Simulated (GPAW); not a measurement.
Planning a run of GPAW 26.7.0 on KBr (Fm-3m). The input:

```python
import json
import numpy as np
from gpaw.mpi import world
from gpaw.response.g0w0 import G0W0

gw = G0W0('full.gpw',
    filename='gw',
    kpts=[0],
    bands=(6, 10),
    ecut=150,
    nbands=299,
    integrate_gamma='WS',
    ppa=True)
gw.calculate()
res = {mode: {k: v for k, v in r.items() if k != 'sigma_eskwn'}
       for mode, r in gw.all_results.items()}

if world.rank == 0:
    with open('result.json', 'w') as f:
        json.dump(res, f, default=lambda x: x.tolist())
```

```sh
mpirun -n 4 gpaw python run.py
```

The stored states that it reads are on a 4×4×4 mesh. It takes space group Fm-3m (No. 225, cubic). The conventional cell has a = 6.600 Å, b = 6.600 Å, c = 6.600 Å, α = 90.00°, β = 90.00°, γ = 90.00°. Nearest to K lie 6 Br at 3.30 Å. Br has 6 K at 3.30 Å nearest. Farther neighbours and most contacts between anions are not listed.

**Question.** How long will it take on 4 MPI ranks of Arm Neoverse V1, shared host, and how much memory?

It took 96 s; on shared hardware allow 48 s to 3.2 min. Peak host memory was 1.4 GiB.

The screening grows as filled bands × empty bands × pairs of k points, times the square of the screening basis for the matrix.

[Paths, hosts, dates, memory and timing lines, banners, echoed tables and standing remarks are left out of the program output.]

[Logs are printed without paths, hosts, clocks, repeated set-up lines and the standing remarks that a program may print on its own settings, such as how far it seeks lower states.]

[Runs of the session that timed out or met a known fault of the program may be left out.]

[Hosts, paths, dates, database ids (printed as entryN), source tags and the programs' standing remarks are cut or masked in the printed files.]
